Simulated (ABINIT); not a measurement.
# In2S3 (R-3c): G0W0 with ABINIT, start to end, part 3 of 3

Aim: the G0W0 gap of In2S3 (R-3c) on PBEsol, step by step.

ABINIT 10.8.3; PBEsol and many-body steps on it, plane waves. Known limits of the many-body steps: not at the basis limit; mesh may overstate the screening; no spin-orbit coupling; coarse k mesh.

So far. Step 4 (Empty states on the mesh, 2×2×2 mesh, 203 bands): On this mesh the gap is 0.622 eV. The earlier step found 0.481 eV, so this mesh misses an edge. Step 5 (Screening, 2×2×2 mesh, 185 bands, screening to 87.1 eV): Local fields lower ε∞ by 5 %. On a Γ-centred mesh this coarse the value itself is usually too large, while a short band sum pulls it down.

## Step 6: Self-energy, 2×2×2 mesh, 185 bands, screening to 87.1 eV

The self-energy is evaluated for the states that the input lists, and the levels follow from it, in one-shot runs by the linearised quasiparticle equation.

This step: G0W0 on PBEsol, plane waves, norm-conserving pseudopotentials.

run.abi reads:

```
acell 3*1.0 Angstrom
rprim 
  3.280500000020 1.893997558088 5.856666666700
  -3.280500000020 1.893997558088 5.856666666700
  0.000000000000 -3.787995116177 5.856666666700
ntypat 2
znucl 49 16
natom 10
typat 1 1 1 1 2 2 2 2 2 2
xred 
  0.355000000000 0.355000000000 0.355000000000
  0.145000000000 0.145000000000 0.145000000000
  0.645000000000 0.645000000000 0.645000000000
  0.855000000000 0.855000000000 0.855000000000
  0.560000000000 0.940000000000 0.250000000000
  0.250000000000 0.560000000000 0.940000000000
  0.940000000000 0.250000000000 0.560000000000
  0.440000000000 0.060000000000 0.750000000000
  0.750000000000 0.440000000000 0.060000000000
  0.060000000000 0.750000000000 0.440000000000
pp_dirpath "pseudos"
pseudos "In.upf, S.upf"
ecut 33
ngkpt 2 2 2
nshiftk 1
shiftk 0 0 0
kptopt 1
chksymbreak 0
istwfk *1
occopt 1
irdwfk 1
optdriver 4
nband 185
gwcalctyp 0
ecutsigx 33
symsigma 1
nkptgw 2
kptgw 
  0.5000000000 0.0000000000 0.0000000000
  0.0000000000 0.0000000000 0.0000000000
bdgw 
  59 62
  59 62
ecuteps 3.2
irdscr 1
ppmodel 1
indata_prefix "in"
outdata_prefix "out"
tmpdata_prefix "tmp"
```

Launch:

```
OMP_NUM_THREADS=1 mpirun -n 8 abinit run.abi > log
```

Numbers of over 12 decimals in the logs are rounded to 6 here.

The program printed:

```text
.Version 10.8.3 of ABINIT. v10.8.2 released Aug 2026.

 Symmetries : space group R-3 c (#167); Bravais hR (rhombohedral)
[... echo of the input left out ...]
== DATASET  1 ==================================================================
-   mpi_nproc: 8, omp_nthreads: 1 (-1 if OMP is not activated)

--- !DatasetInfo
iteration_state: {dtset: 1, }
dimensions: {natom: 10, nkpt: 4, mband: 185, nsppol: 1, nspinor: 1, nspden: 1, mpw: 13350, }
cutoff_energies: {ecut:  33.0, pawecutdg:  -1.0, }
electrons: {nelect:   1.20000000E+02, charge:   0.00000000E+00, occopt:   1.00000000E+00, tsmear:   1.00000000E-02, }

 SIGMA: Calculation of the GW corrections

 Based on a program developped by R.W. Godby, V. Olevano, G. Onida, and L. Reining.
 Incorporated in ABINIT by V. Olevano, G.-M. Rignanese, and M. Torrent.
.Using double precision arithmetic ; gwpc =  8

[... cell and pseudopotentials left out ...]
--------------------------------------------------------------------------------

 ==== K-mesh for the wavefunctions ====
 Number of points in the irreducible wedge :     4
[... list of points left out ...]
 Together with 12 symmetry operations and time-reversal symmetry
 yields     8 points in the full Brillouin Zone.

 ==== Q-mesh for screening function ====
 Number of points in the irreducible wedge :     4
[... list of points left out ...]
 Together with 12 symmetry operations and time-reversal symmetry
 yields     8 points in the full Brillouin Zone.

 vcoul_init : cutoff-mode = AUXILIARY_FUNCTION
 q-points for optical limit:   1
     1)      0.000010    0.000020    0.000030
 setmesh: FFT mesh size selected  =    72x   72x   72
          total number of points  =       373248

 Number of electrons calculated from density =  120.0000; Expected =  120.0000
 average of density, n =  0.081445
 r_s =    1.4311
 omega_plasma =   27.5288 [eV]

 === KS Band Gaps ===
  >>>> For spin  1
   Minimum direct gap =   0.6976 [eV], located at k-point      :   0.0000  0.0000  0.0000
   Fundamental gap    =   0.6219 [eV], Top of valence bands at :   0.5000  0.0000  0.0000
                                       Bottom of conduction at :   0.0000  0.0000  0.0000
 SIGMA fundamental parameters:
 PLASMON POLE MODEL  1
 number of plane-waves for SigmaX                13277
 number of plane-waves for SigmaC and W            405
 number of plane-waves for wavefunctions         13277
 number of bands                                   185
 number of independent spin polarizations            1
 number of spinorial components                      1
 number of k-points in IBZ                           4
 number of q-points in IBZ                           4
 number of symmetry operations                      12
 number of k-points in BZ                            8
 number of q-points in BZ                            8
 number of frequencies for dSigma/dE                 9
 frequency step for dSigma/dE [eV]                0.25
 number of omega for Sigma on real axis              0
 max omega for Sigma on real axis  [eV]           0.00
 zcut for avoiding poles [eV]                     0.10

 EPSILON^-1 parameters (SCR file):
 dimension of the eps^-1 matrix on file            405
 dimension of the eps^-1 matrix used               405
 number of plane-waves for wavefunctions         13277
 number of bands                                   185
 number of q-points in IBZ                           4
 number of frequencies                               2
 number of real frequencies                          1
 number of imag frequencies                          1

 matrix elements of self-energy operator (all in [eV])

 Perturbative Calculation

--- !SelfEnergy_ee
iteration_state: {dtset: 1, }
kpoint     : [   0.500,    0.000,    0.000, ]
spin       : 1
KS_gap     :    2.403
QP_gap     :    3.222
Delta_QP_KS:    0.819
data: !SigmaeeData |
     Band     E0 <VxcDFT>   SigX SigC(E0)      Z dSigC/dE  Sig(E)    E-E0       E
       59   4.609 -13.432 -15.824   2.540   0.774  -0.292 -13.318   0.114   4.723
       60   4.609 -13.432 -15.824   2.540   0.774  -0.292 -13.318   0.114   4.723
       61   7.012 -12.716  -8.745  -2.804   0.799  -0.251 -11.783   0.933   7.945
       62   7.012 -12.716  -8.745  -2.804   0.799  -0.251 -11.783   0.933   7.945

--- !SelfEnergy_ee
iteration_state: {dtset: 1, }
kpoint     : [   0.000,    0.000,    0.000, ]
spin       : 1
KS_gap     :    0.698
QP_gap     :    1.720
Delta_QP_KS:    1.023
data: !SigmaeeData |
     Band     E0 <VxcDFT>   SigX SigC(E0)      Z dSigC/dE  Sig(E)    E-E0       E
       59   4.533 -13.218 -15.668   2.582   0.773  -0.294 -13.116   0.102   4.636
       60   4.533 -13.218 -15.668   2.582   0.773  -0.294 -13.116   0.102   4.636
       61   5.231 -13.694  -9.497  -2.797   0.804  -0.244 -12.569   1.125   6.356
       62   6.999 -12.982  -9.267  -2.592   0.793  -0.261 -12.091   0.890   7.889

== END DATASET(S) ==============================================================
================================================================================

 -outvars: echo values of variables after computation  --------
           etotal      0.0000000000E+00
            nband         185
             nkpt           4
          spgroup         167
 [... the other variables as echoed above ...]

 Calculation completed.
```

Run time: 9.9 s. Hardware: 8 MPI ranks of AMD EPYC 9R45, shared host; peak memory 3.4 GiB.

Numbers from this step:

| Item | Value |
| --- | --- |
| G0W0 gap on the points computed | 1.633 eV |
| starting gap on the mesh | 0.6218 eV |
| k of the valence top | 0.5, 0, 0 |
| k of the conduction bottom | 0, 0, 0 |
| Z at the valence top | 0.774 |
| Z at the conduction bottom | 0.804 |
| least direct G0W0 gap on the computed points | 1.720 eV |

The gap on the mesh goes from 0.62 eV to 1.63 eV, a correction of +1.01 eV. The start differs from the 0.48 eV found before because the two sample other k points.

Limits: finite bands, cutoff and mesh; no spin-orbit coupling; coarse k mesh. v1 is the top filled band, c1 the lowest empty one. The levels before and after the correction (eV, zero at the valence-band top of each column):

```csv
,conduction bottom,valence top
Kohn-Sham,0.62,0.00
G0W0,1.63,0.00
```

```csv
,level,energy (eV)
Kohn-Sham,(0.5 0 0) v2-v1,0.000
Kohn-Sham,(0.5 0 0) c1-c2,2.403
Kohn-Sham,Γ v2-v1,-0.076
Kohn-Sham,Γ c1,0.622
Kohn-Sham,Γ c2,2.390
G0W0,(0.5 0 0) v2-v1,0.000
G0W0,(0.5 0 0) c1-c2,3.222
G0W0,Γ v2-v1,-0.087
G0W0,Γ c1,1.633
G0W0,Γ c2,3.166
```

## Step 7: Where the time went

Times are wall times on 8 MPI ranks of AMD EPYC 9R45, shared host, good to a factor of about two.

```csv
step,time,share,memory (GiB)
ground state,90 s,25 %,1.6
bands along the symmetry lines,90 s,25 %,1.3
empty states on the mesh,1.7 min,28 %,1.0
screening,68 s,19 %,6.4
self-energy,9.9 s,3 %,3.4
```

## Step 8: Outcome

- PBEsol gap: 0.46 eV, indirect
- G0W0 gap on the mesh: 1.63 eV
- G0W0 gap over the zone (rigid shift): 1.47 eV
- GW settings: 2×2×2 mesh, 185 bands, screening to 87.1 eV, Godby-Needs plasmon pole
- known limits: not at the basis limit; mesh may overstate the screening; no spin-orbit coupling; coarse k mesh

G0W0 moves the gap on the mesh from 0.62 eV to 1.63 eV (+1.01 eV), with Z of 0.77 and 0.80 at the edges. The mesh misses the band edges by 0.16 eV in all; a rigid shift gives 1.47 eV for the zone. Local fields lower the RPA ε∞ on this mesh from 43.56 to 41.32; a Γ-centred mesh this coarse tends to raise both, most where the direct gap is narrow, while a short band sum lowers them. Only 2 of the mesh's irreducible points were corrected, so a valley elsewhere could overtake. Bands and cutoff are finite, so the gap is not at the basis limit. The miss can reach some tenths of an eV and take either sign; the mesh is an error of its own. In the G0W0 run levels were corrected at 2 k points alone, so a gap called «on the mesh» is the least over those, and an edge elsewhere would be missed. A denser mesh or path gives a starting gap of 0.46 eV: the GW mesh misses a band edge, so its gaps are not the fundamental one. The 2×2×2 mesh is coarse for this cell, which bears on the long-range parts of exchange and screening. The RPA ε∞ on this mesh reaches over 25; with a narrow direct gap a coarse mesh can overstate it, and the correction is then too small. The many-body steps are scalar-relativistic: spin-orbit coupling is not in them.

[Paths, hosts, dates, memory and timing lines, banners, echoed tables and standing remarks are left out of the program output.]

[Logs are printed without paths, hosts, clocks, repeated set-up lines and the standing remarks that a program may print on its own settings, such as how far it seeks lower states.]

[Runs of the session that timed out or met a known fault of the program may be left out.]

[Hosts, paths, dates, database ids (printed as entryN), source tags and the programs' standing remarks are cut or masked in the printed files.]

[G0W0 gaps are taken among the corrected bands and points alone; a level outside them can change the order at an edge.]

[Where the unnamed code stands beside ABINIT at settings called matched, ABINIT's density can come from a denser mesh and the files from another edition; pairs whose starting gaps differed by over 0.03 eV were left out, so agreement reads better than it is.]
